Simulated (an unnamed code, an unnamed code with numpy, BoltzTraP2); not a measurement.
# GaP: |S| of holes against n = N_ionised, fitted and tested on a withheld row

System: GaP, 1 Ga and 1 P in the cell, space group F-43m. Cell as run: a = 3.854, b = 3.854, c = 3.854 Å, angles 60.0, 60.0, 60.0°, 2 atoms. From the study “What limits the mobility in GaP”.

Method: DFT LDA, scalar-relativistic, plane waves, PAW (unnamed code). Settings shared by all rows: cutoff 420 eV. The relaxation-time mobilities include in-scattering, computed again from the inputs after a first pass without it. The continuum model cannot tell whether a carrier traps itself on a few atoms, as holes do in many halides and oxides. Two models stand side by side: the polaron model dresses the carrier and counts polar modes alone, while the relaxation-time model keeps the bare mass and adds acoustic and impurity scattering, so their mobilities need not agree. Hellwarth's formula also reads low where kT is well under the phonon energy, by about 3kT/2ħω. These are closed-form models on parabolic, isotropic bands, good for trends.

Parabolic valleys; elastic rates added, polar scattering with in-scattering (Rode's ladder).

The table, with one value held back:

```tsv
n = N_ionised (cm⁻³)	|S| of holes (μV/K)
1.000e15	1069
1.000e16	873
1.000e17	685
1.000e18	509
1.000e19	?
1.000e20	150
```

Q: Fit the rows given and predict the |S| of holes at n = N_ionised = 1.000e19 cm⁻³.

**Law.** For a non-degenerate semiconductor the Seebeck coefficient moves by (k/e) ln 10 = 198 μV/K for each decade of carriers, a straight line in log10 n. Only rows with |S| over 200 μV/K (a picked bound, near the onset of degeneracy) and past any maximum of |S| are used. In symbols, S = c0 + c1 log10 n, with |S| of holes in μV/K.

**Fit.** Least squares on 4 rows: the means are 16.5 for log10 n and 784 for the value; the sums about the means are Sxx = 5 and Sxy = -934. So c1 = Sxy/Sxx = -186.8 and c0 = 784 − c1 × 16.5 = 3866.2.

```tsv
n = N_ionised (cm⁻³)	log10 n	computed	fit	computed − fit
1.000e15	15	1069	1064.2	4.8
1.000e16	16	873	877.4	-4.4
1.000e17	17	685	690.6	-5.6
1.000e18	18	509	503.8	5.2
```

The slope is -187 μV/K a decade, 94 % of the non-degenerate 198.

**Prediction.** At n = N_ionised = 1.000e19 cm⁻³, log10 n = 19, so the law predicts 317.0 μV/K. The computed value is 333 μV/K, 16.0 above the prediction (5.0 % of it). The row lies beyond the fitted rows, so this is an extrapolation. The miss is 3.2 times the rms residual of the fit, 5.0.

Wall times in the study that this comes from, which may hold more runs than are used here (LDA, GaP, 2 atoms), all on 4 threads of Arm Neoverse V2, shared host:

| program | run | k-mesh | cutoff | dense mesh | runs | wall time |
| --- | --- | --- | --- | --- | --- | --- |
| unnamed code | SCF | 6×6×6 | 420 eV | – | 1 | 0.39 s |
| unnamed code | SCF | 8×8×8 | 420 eV | – | 1 | 0.64 s |
| unnamed code | SCF, dense-mesh levels and bands, from a saved state | 8×8×8 | 420 eV | 20×20×20 | 1 | 3.1 s |
| unnamed code | SCF and states at listed k-points, from a saved state | 8×8×8 | 420 eV | – | 3 | 0.8 to 2.5 s each |
| BoltzTraP2 | BoltzTraP2 interpolation and integration | – | – | 20×20×20 | 1 | 6.5 s |
| unnamed code | SCF and states at listed k-points | 8×8×8 | 420 eV | – | 4 | 0.86 to 1.4 s each |
| unnamed code | relaxation of atoms and states at listed k-points | 8×8×8 | 420 eV | – | 2 | 3.9 to 4.1 s each |
| unnamed code | DFPT phonons | 8×8×8 | 420 eV | – | 1 | 11 s |

[Launcher and loader lines and one remark on files are left out of these logs.]

[Logs are printed without paths, hosts, clocks, repeated set-up lines and the standing remarks that a program may print on its own settings, such as how far it seeks lower states.]

[Hosts, paths, dates, database ids (printed as entryN), source tags and the programs' standing remarks are cut or masked in the printed files.]
